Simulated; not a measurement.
## What goes wrong in a band-gap calculation: AgBr (Bromargyrite)

How do typical input mistakes show in the output? The test case is AgBr (Bromargyrite).

Program: an electronic-structure code. Level of theory: DFT, PBE, plane waves, PAW; PAW set soft_1. Results are calculated unless marked as measured.

## 1. Starting point

The structure is cubic, space group Fm-3m (No. 225). Conventional cell: a = 5.774 Å, b = 5.774 Å, c = 5.774 Å, α = 90.00°, β = 90.00°, γ = 90.00°. Nearest to Ag lie 6 Br at 2.89 Å. Nearest to Br lie 6 Ag at 2.89 Å. Farther neighbours and most contacts between anions are not listed.

The cell and positions come from the Crystallography Open Database and are kept as given unless a step says otherwise.

## 2. The sound run: PBE bands

Levels along a band path, at the cheap level, show where the edges lie and whether the meshes to come will hold them.

input.yaml reads:

```yaml
crystal:
  lattice:
    - [0.0, 2.88725, 2.88725]
    - [2.88725, 0.0, 2.88725]
    - [2.88725, 2.88725, 0.0]
  atoms:
    - { symbol: Ag, position: [0.0, 0.0, 0.0] }
    - { symbol: Br, position: [0.5, 0.5, 0.5] }
kpoints:
  mp_grid: { grid: [8, 8, 8] }
  band_path:
    path:
      - [[0.0, 0.0, 0.0], [0.5, 0.0, 0.5], [0.625, 0.25, 0.625]]
      - [[0.375, 0.375, 0.75], [0.0, 0.0, 0.0], [0.5, 0.5, 0.5], [0.5, 0.25, 0.75], [0.5, 0.0, 0.5]]
    npoints: 10
hamiltonian:
  xc: pbe
  pseudopotentials: { kind: paw, paw: { folder: soft_1 } }
scf:
  occupations: { method: fermi_dirac, width: 0.02 }
  n_extra_bands: 4
output:
  eigenvalues: true
  write_density: true
  write_potential: true
  elf: true
  volumetric_format: npy
```

On the command line:

```bash
$ dft run input.yaml --threads 3 --pin off --max-ram 92160MiB --backend cuda --events-out ev --progress --plain --runs-dir out --devices 1 --max-vram 13GiB
```

Numbers of over 12 decimals in the logs are rounded to 6 here.

Log:

```text
scf.n_extra_bands = 4 over 13 filled bands (N_el = 26.0): the run solves 17 bands
GPUs: using 1 of 1 available (devices: 1).
Engine: dft, x86_64-unknown-linux-gnu
Pseudopotentials: kind: paw
Pseudopotential: Ag, paw, valence charge 19, recommended cutoff 420 eV (normal), soft_1/Ag.paw
Pseudopotential: Br, paw, valence charge 7, recommended cutoff 420 eV (normal), soft_1/Br.paw
Functional definition: PBE
  parameter kappa = 0.804
  parameter beta = 0.066725
  exchange = pbe_x(kappa = kappa, mu = beta*pi^2/3)
  correlation = pbe_c(beta = beta)
device memory: the entry about to start is reckoned to put 0.8 GiB on a device that reports 48.7 GiB free (of which the cap on the GPU budget leaves the run 13.0 GiB)
GPU FFT provider: cuFFT
GPU libraries: cuBLAS 13.8.2, cuFFT 12.4.0, cuSOLVER 12.3.4
Crystal: 2 atoms, lattice volume = 48.137 Å³
Basis set: ecut = 420 eV, 941 PW (Γ)
Bands: 17, of which v1, the nominal top of the filled ones, is band 13 counted from 1 (12 counted from 0)
Symmetry: 48 space group operations
Space group: Fm-3m (ITA 225), of the structure as read, at distance tolerance 3.6e-5 Å
k-points: 29 of 512
Non-local potential: Ag, projectors of the file, l = 0: 3, l = 1: 2, l = 2: 2, l = 3: 1
Non-local potential: Br, projectors of the file, l = 0: 2, l = 1: 2, l = 2: 2
PAW form: soft (Blöchl's): semilocal exchange-correlation on the pseudo side does not see the compensation charge
PAW one-centre angular grid: Ag, 590 points (default); XC on 64 Gauss nodes
PAW one-centre angular grid: Br, 110 points (default); XC on 64 Gauss nodes
Initial density: superposition of atomic densities (chi_scale 0.1, normalization cell, long waves kept (reshape's long-wave potential 0.00 eV rms))
Initial wavefunctions: pseudopotential atomic-orbital guess
GPU buffer pool allocated for 27000 grid points (all kernels)
GPU transforms: local potential and band sums: pruned to the plane-wave sphere, on 27×27×27
Functional: x = pbe(κ = 0.804, μ = 0.219515), c = pbe(β = 0.066725)
SCF iter   1: F=—  HF=-10374.813028 eV  |F-HF|=—  |Δ(HF+E_count)|=         —  Δρ=4.37e-2  dr2=1.18e0  ethr=3.10e-3  ⟨swp⟩=5.1  Hψ=2301  notcnv=0
preconditioner: auto → none  [insulator: Δε(μ)=0.742 eV  Ē_g=11.027 eV  σ=0.020 eV  W_gap=1.00  n_scr=14 (ndim 8)  ℏωp=22.7 eV  f_vac=0.009  D(μ)=0.00/eV (n_scr^D=0)  ε∞_Penn≈5.2]
SCF iter   2: F=—  HF=-10374.517196 eV  |F-HF|=—  |Δ(HF+E_count)|=   2.96e-1  Δρ=2.67e-2  dr2=3.01e-1  ethr=3.10e-3  ⟨swp⟩=3.2  Hψ=1293  notcnv=0
SCF iter   3: F=—  HF=-10374.430263 eV  |F-HF|=—  |Δ(HF+E_count)|=   8.69e-2  Δρ=5.07e-3  dr2=3.94e-3  ethr=1.16e-3  ⟨swp⟩=2.0  Hψ=992  notcnv=0
SCF iter   4: F=—  HF=-10374.433218 eV  |F-HF|=—  |Δ(HF+E_count)|=   2.95e-3  Δρ=1.72e-3  dr2=9.72e-4  ethr=1.51e-5  ⟨swp⟩=2.0  Hψ=842  notcnv=0
SCF iter   5: F=—  HF=-10374.433163 eV  |F-HF|=—  |Δ(HF+E_count)|=   5.52e-5  Δρ=2.71e-4  dr2=4.59e-5  ethr=3.74e-6  ⟨swp⟩=3.0  Hψ=973  notcnv=0
SCF iter   6: F=—  HF=-10374.433270 eV  |F-HF|=—  |Δ(HF+E_count)|=   1.07e-4  Δρ=1.38e-4  dr2=1.21e-5  ethr=1.77e-7  ⟨swp⟩=2.0  Hψ=734  notcnv=0
SCF iter   7: F=—  HF=-10374.433266 eV  |F-HF|=—  |Δ(HF+E_count)|=   3.54e-6  Δρ=3.52e-5  dr2=8.07e-7  ethr=4.65e-8  ⟨swp⟩=2.2  Hψ=674  notcnv=0
SCF iter   8: F=-10374.433266 eV  HF=-10374.433266 eV  |F-HF|=1.10e-8  |Δ(HF+E_count)|=   2.23e-7  Δρ=4.59e-6  dr2=1.25e-8  ethr=3.85e-10  ⟨swp⟩=4.0  Hψ=1891  notcnv=0
SCF 1 converged in 8 iterations: F = -10374.433266 eV  dr2 = 1.25e-8
[...]
device memory: the entry about to start is reckoned to put 0.9 GiB on a device that reports 52.3 GiB free (of which the cap on the GPU budget leaves the run 13.0 GiB)
NSCF: frozen V_eff on 62 k-points, pencils in batches of 32, up to order 76
SCF converged after 8 iterations
Free energy (F): -10374.433266 eV
Harris-Foulkes:  -10374.433266 eV  (|F-HF|=1.10e-8)
Internal energy: -10374.433266 eV  (E = F + TS)
E sigma→0 (E₀):  -10374.433266 eV
Fermi energy:    8.244920 eV
--- Per-component energies (eV) ---
  E_band       = -368.165990
  E_kinetic    = 600.335230
  E_local      = -3221.360111  (includes V_loc(G=0)·N_el)
  E_nonlocal   = 85.690677
  E_hartree    = 1492.210314
  E_xc         = -354.123763
  E_vxc        = -307.735964  (∫ρ·V_xc dr)
  E_paw        = -6271.984717  (= ΣΔE_a)
  E_vpaw       = -509.508197  (= ΣTr[D̂ρ^β])
  E_aug_tail   = 0.000363  (compensation charges beyond the density's cutoff)
  E_ewald      = -2705.201259
  E_smearing   = -0.000000  (= −TS)
  E_closure    = 0.000000  (closes the sum)
  Σ components = -10374.433266   (vs F -10374.433266, Δ=0.00e0)
--- Band table (eV; the first three rows and the last of 29) ---
  k-point 0: bands = [... 9 lower, 5.1616, 6.0139, 6.0139, 6.0139, 8.5596, 17.8111, 17.8111, 17.8111]
  k-point 1: bands = [... 9 lower, 5.2027, 5.6671, 6.4666, 6.4666, 9.3946, 16.4765, 17.4326, 17.4326]
  k-point 2: bands = [... 9 lower, 5.3045, 5.6317, 7.1408, 7.1408, 10.7420, 15.0425, 16.1251, 16.1251]
  k-point 28: bands = [... 9 lower, 5.5603, 5.6545, 5.6545, 6.4023, 11.6448, 15.0243, 15.5567, 15.5567]
```

Elapsed: 4.2 s, on 1 × NVIDIA H100 80GB HBM3 (shared by 6 runs) with 3 threads of AMD EPYC 7R13 (Zen 3), shared host; peak memory 0.9 GiB.

Numbers from this step:

| Property | Result |
| --- | --- |
| filled bands | 13 |
| gap | 0.6758 eV |
| valence top at | L |
| conduction bottom at | Γ |
| least direct gap | 2.546 eV |

The gap is indirect, with the least direct gap 1.87 eV higher.

## 3. Faulty input 1

input.yaml, the sections that differ from step 2:

```yaml
kpoints:
  mp_grid: { grid: [3, 3, 3] }
output:
  eigenvalues: true
# crystal, hamiltonian, scf: as in step 2
```

Log:

```text
[...]
GPUs: using 1 of 1 available (devices: 1).
[...]
concurrent solve slots: 2 of 3 are kept, ahead of what memory takes: no pass of the eigensolver takes more rounds on 2
[...]
GPU FFT provider: cuFFT
GPU libraries: cuBLAS 13.8.2, cuFFT 12.4.0, cuSOLVER 12.3.4
Crystal: 2 atoms, lattice volume = 48.137 Å³
Basis set: ecut = 420 eV, 941 PW (Γ)
Bands: 17, of which v1, the nominal top of the filled ones, is band 13 counted from 1 (12 counted from 0)
Symmetry: 48 space group operations
[...]
k-points: 4 of 27
[...]
GPU buffer pool allocated for 27000 grid points (all kernels)
[...]
SCF iter   1: F=—  HF=-10374.680817 eV  |F-HF|=—  |Δ(HF+E_count)|=         —  Δρ=4.29e-2  dr2=1.08e0  ethr=3.10e-3  ⟨swp⟩=5.0  Hψ=311  notcnv=0
[...]
SCF iter   8: F=-10374.332259 eV  HF=-10374.332259 eV  |F-HF|=1.39e-8  |Δ(HF+E_count)|=   2.16e-7  Δρ=5.21e-6  dr2=1.49e-8  ethr=3.85e-10  ⟨swp⟩=4.0  Hψ=218  notcnv=0
SCF 1 converged in 8 iterations: F = -10374.332259 eV  dr2 = 1.49e-8
[...]
SCF converged after 8 iterations
Free energy (F): -10374.332259 eV
[...]
Internal energy: -10374.332259 eV  (E = F + TS)
E sigma→0 (E₀):  -10374.332259 eV
Fermi energy:    8.096469 eV
[...]
--- Band table (eV) ---
  k-point 0: bands = [... 9 lower, 5.1501, 6.0758, 6.0758, 6.0758, 8.5787, 17.8322, 17.8322, 17.8322]
  k-point 1: bands = [... 9 lower, 5.3640, 5.6928, 7.5588, 7.5588, 11.4090, 14.5253, 15.3761, 15.3761]
  k-point 2: bands = [... 9 lower, 5.2647, 5.9283, 5.9283, 6.1509, 10.5492, 15.3241, 15.3266, 17.8450]
  k-point 3: bands = [... 9 lower, 5.4549, 5.8300, 5.9364, 7.2221, 11.5829, 14.2676, 15.7536, 16.2973]
```

Elapsed: 3.9 s, on 1 × NVIDIA H100 80GB HBM3 (shared by 6 runs) with 3 threads; peak memory 0.88 GiB.

It printed:

- Fermi energy: 8.096 eV
- gap: 1.020 eV
- least direct gap: 2.503 eV

**Question.** What is wrong here?

The run ended normally, though the input holds a fault or crude settings.

The fault: gap read off a coarse mesh, no band path. The gap is then the least over a few points, which may miss the edges; the density is rough too. The gap by band count reads 1.02 eV against 0.68 eV.

## 4. Faulty input 2

input.yaml, the sections that differ from step 3:

```yaml
kpoints:
  mp_grid: { grid: [8, 8, 8] }
  band_path:
    path:
      - [0.0, 0.0, 0.0]
      - [0.5, 0.0, 0.5]
      - [0.625, 0.25, 0.625]
      - [0.375, 0.375, 0.75]
      - [0.5, 0.5, 0.5]
      - [0.5, 0.25, 0.75]
    npoints: 1
scf:
  occupations: { method: fermi_dirac, width: 0.05 }
  n_extra_bands: 4
  max_iter: 60
output:
  eigenvalues: true
  write_density: true
  write_potential: true
  elf: true
  volumetric_format: npy
total_charge: 1
# crystal, hamiltonian: as in step 3
```

Log:

```text
[...]
GPUs: using 1 of 1 available (devices: 1).
[...]
GPU FFT provider: cuFFT
GPU libraries: cuBLAS 13.8.2, cuFFT 12.4.0, cuSOLVER 12.3.4
Crystal: 2 atoms, lattice volume = 48.137 Å³
Basis set: ecut = 420 eV, 941 PW (Γ)
Bands: 17, of which v1, the nominal top of the filled ones, is band 13 counted from 1 (12 counted from 0)
Symmetry: 48 space group operations
[...]
k-points: 29 of 512
[...]
GPU buffer pool allocated for 27000 grid points (all kernels)
[...]
SCF iter   1: F=—  HF=-10389.699649 eV  |F-HF|=—  |Δ(HF+E_count)|=         —  Δρ=2.06e-1  dr2=2.41e1  ethr=3.10e-3  ⟨swp⟩=5.2  Hψ=2479  notcnv=0
[...]
SCF iter   9: F=-10381.708074 eV  HF=-10381.708074 eV  |F-HF|=3.20e-8  |Δ(HF+E_count)|=   2.81e-7  Δρ=8.44e-6  dr2=5.26e-8  ethr=4.00e-10  ⟨swp⟩=2.9  Hψ=2017  notcnv=0
SCF 1 converged in 9 iterations: F = -10381.708074 eV  dr2 = 5.26e-8
[...]
NSCF: frozen V_eff on 6 k-points
SCF converged after 9 iterations
Free energy (F): -10381.708074 eV
[...]
Internal energy: -10381.692508 eV  (E = F + TS)
E sigma→0 (E₀):  -10381.700291 eV
Entropy (-TS):   -0.015566 eV (-7.783 meV/atom)
Fermi energy:    6.770941 eV
[...]
--- Band table (eV; the first three rows and the last of 29) ---
  k-point 0: bands = [... 9 lower, 4.5601, 5.7684, 5.7684, 5.7684, 8.7912, 18.0931, 18.0931, 18.0931]
  k-point 1: bands = [... 9 lower, 4.5864, 5.3530, 6.0954, 6.0954, 9.5373, 16.8462, 17.6836, 17.6836]
  k-point 2: bands = [... 9 lower, 4.6682, 5.1193, 6.6687, 6.6687, 10.8686, 15.3471, 16.3503, 16.3503]
  k-point 28: bands = [... 9 lower, 4.8788, 5.1194, 5.1194, 5.9397, 11.5828, 15.2805, 15.8906, 15.8906]
```

It took 8 s on 1 × NVIDIA H100 80GB HBM3 (shared by 6 runs) with 3 threads; peak memory 0.91 GiB; 6.2 s of CPU time.

It printed:

- Fermi energy: 6.771 eV

Q: What is wrong here?

The run ended normally, though the input holds a fault or crude settings.

The fault: a charged cell. The added or removed charge fills or empties states, and the cell is no longer the neutral crystal; it is another system.

## 5. Faulty input 3

input.yaml, the sections that differ from step 4:

```yaml
scf:
  occupations: { method: fermi_dirac, width: 1.5 }
  n_extra_bands: 12
output:
  eigenvalues: true
# crystal, kpoints, hamiltonian: as in step 4
# total_charge: removed
```

Log:

```text
[...]
GPUs: using 1 of 1 available (devices: 1).
[...]
GPU FFT provider: cuFFT
GPU libraries: cuBLAS 13.8.2, cuFFT 12.4.0, cuSOLVER 12.3.4
Crystal: 2 atoms, lattice volume = 48.137 Å³
Basis set: ecut = 420 eV, 941 PW (Γ)
Bands: 25, of which v1, the nominal top of the filled ones, is band 13 counted from 1 (12 counted from 0)
Symmetry: 48 space group operations
[...]
k-points: 29 of 512
[...]
GPU buffer pool allocated for 27000 grid points (all kernels)
[...]
SCF iter   1: F=—  HF=-10377.170050 eV  |F-HF|=—  |Δ(HF+E_count)|=         —  Δρ=3.29e-2  dr2=8.63e-1  ethr=3.10e-3  ⟨swp⟩=5.0  Hψ=2940  notcnv=0
[...]
SCF iter   8: F=-10376.964390 eV  HF=-10376.964391 eV  |F-HF|=3.35e-9  |Δ(HF+E_count)|=   2.03e-7  Δρ=9.29e-6  dr2=3.19e-8  ethr=3.85e-10  ⟨swp⟩=5.2  Hψ=2781  notcnv=0
SCF 1 converged in 8 iterations: F = -10376.964390 eV  dr2 = 3.19e-8
[...]
SCF converged after 8 iterations
Free energy (F): -10376.964390 eV
[...]
Internal energy: -10369.937864 eV  (E = F + TS)
E sigma→0 (E₀):  -10373.451127 eV
Entropy (-TS):   -7.026526 eV (-3513.263 meV/atom)
Fermi energy:    9.648349 eV
[...]
--- Band table (eV; the first three rows and the last of 29) ---
  k-point 0: bands = [... 9 lower, 4.3851, 5.9031, 5.9031, 5.9031, 8.3476, 17.6689, 17.6689, 17.6689, ... 8 higher]
  k-point 1: bands = [... 9 lower, 4.4190, 5.3526, 6.2054, 6.2054, 9.1922, 16.3250, 17.2698, 17.2698, ... 8 higher]
  k-point 2: bands = [... 9 lower, 4.5080, 5.0104, 6.7654, 6.7654, 10.5443, 14.8751, 15.9525, 15.9525, ... 8 higher]
  k-point 28: bands = [... 9 lower, 4.7317, 5.0412, 5.0412, 5.8681, 11.3842, 14.8545, 15.4053, 15.4053, ... 8 higher]
```

The job ended after 5.3 s (1 × NVIDIA H100 80GB HBM3 (shared by 6 runs) with 3 threads; peak memory 0.89 GiB; 5.4 s of CPU time).

It printed:

```
Fermi energy     : 9.648 eV
gap              : 0.9211 eV
least direct gap : 2.444 eV
```

What is the fault?

The run ended normally, though the input holds a fault or crude settings.

The fault: smearing of electronvolts. Such a width moves electrons across the gap and changes the density. The gap by band count reads 0.92 eV against 0.68 eV.

## 6. Faulty input 4

input.yaml, the sections that differ from step 5:

```yaml
kpoints:
  mp_grid: { grid: [8, 8, 8] }
hamiltonian:
  xc: hse
  pseudopotentials: { kind: paw, paw: { folder: soft_1 } }
scf:
  occupations: { method: fixed }
  n_extra_bands: 4
# crystal, output: as in step 5
```

On the command line:

```bash
$ dft run input.yaml --threads 3 --pin off --max-ram 92160MiB --backend cpu --events-out ev --progress --plain --runs-dir out
```

Log:

```text
Error: YAML parse error: error: line 12 column 7: hamiltonian.xc: unknown variant `hse`, expected one of `lda`, `lda-pw`, `pw92`, `pbe`, `pbesol`, `rpbe`, `revpbe`, `blyp`, `pbe0`, `revpbe0`, `b3lyp`, `b3lyp5`, `hse06`, `wpbeh`, `hiss`, `lc_wpbe`, `cam_b3lyp`, `hf`, `r2scan`, `r2scanh`, `r2scan0`, `r2scan50`
  --> <input>:12:7
   |
10 |   mp_grid: { grid: [8, 8, 8] }
11 | hamiltonian:
12 |   xc: hse
   |       ^ hamiltonian.xc: unknown variant `hse`, expected one of `lda`, `lda-pw`, `pw92`, `pbe`, `pbesol`, `rpbe`, `revpbe`, `blyp`, `pbe0`, `revpbe0`, `b3lyp`, `b3lyp5`, `hse06`, `wpbeh`, `hiss`, `lc_wpbe`, `cam_b3lyp`, `hf`, `r2scan`, `r2scanh`, `r2scan0`, `r2scan50`
13 |   pseudopotentials: { kind: paw, paw: { folder: soft_1 } }
14 | scf:
   |
```

It took 0.04 s on 3 threads; peak memory 0.027 GiB.

What is the fault?

The run ended with an error.

The program's message: “Error: YAML parse error: error: line 12 column 7: hamiltonian.xc: unknown variant `hse`, expected one of `lda`, `lda-pw`, `pw92`, `pbe`, `pbesol`, `rpbe`, `revpbe`, `blyp`, `pbe0`, `revpbe0`, `b3lyp`, …”

The fault: a key or word of another program. The word belongs to another program; here the wavefunction cutoff is basis.ecutwfc, the mesh kpoints.mp_grid and the screened hybrid hse06.

## 7. Outcome

```yaml
sound_run: gap 0.68 eV
gap_read_off_a_coarse_mesh_no_band_path: converged, gap 1.02 eV
a_charged_cell: converged
smearing_of_electronvolts: converged, gap 0.92 eV
a_key_or_word_of_another_program: refused
```

**Reading.** 2 of the 4 faulty inputs ran to the end and printed a gap: a normal exit is no proof of a sound input, and warnings, forces and pressure in the log are worth a look.

[Paths, hosts, dates, memory and timing lines, banners, echoed tables and standing remarks are left out of the program output.]

[Logs are printed without paths, hosts, clocks, repeated set-up lines and the standing remarks that a program may print on its own settings, such as how far it seeks lower states.]

[Runs of the session that timed out or met a known fault of the program may be left out.]

[Cells called generated may have been cut or substituted from an entry of the Crystallography Open Database or the Materials Project.]

[Hosts, paths, dates, database ids (printed as entryN), source tags and the programs' standing remarks are cut or masked in the printed files.]
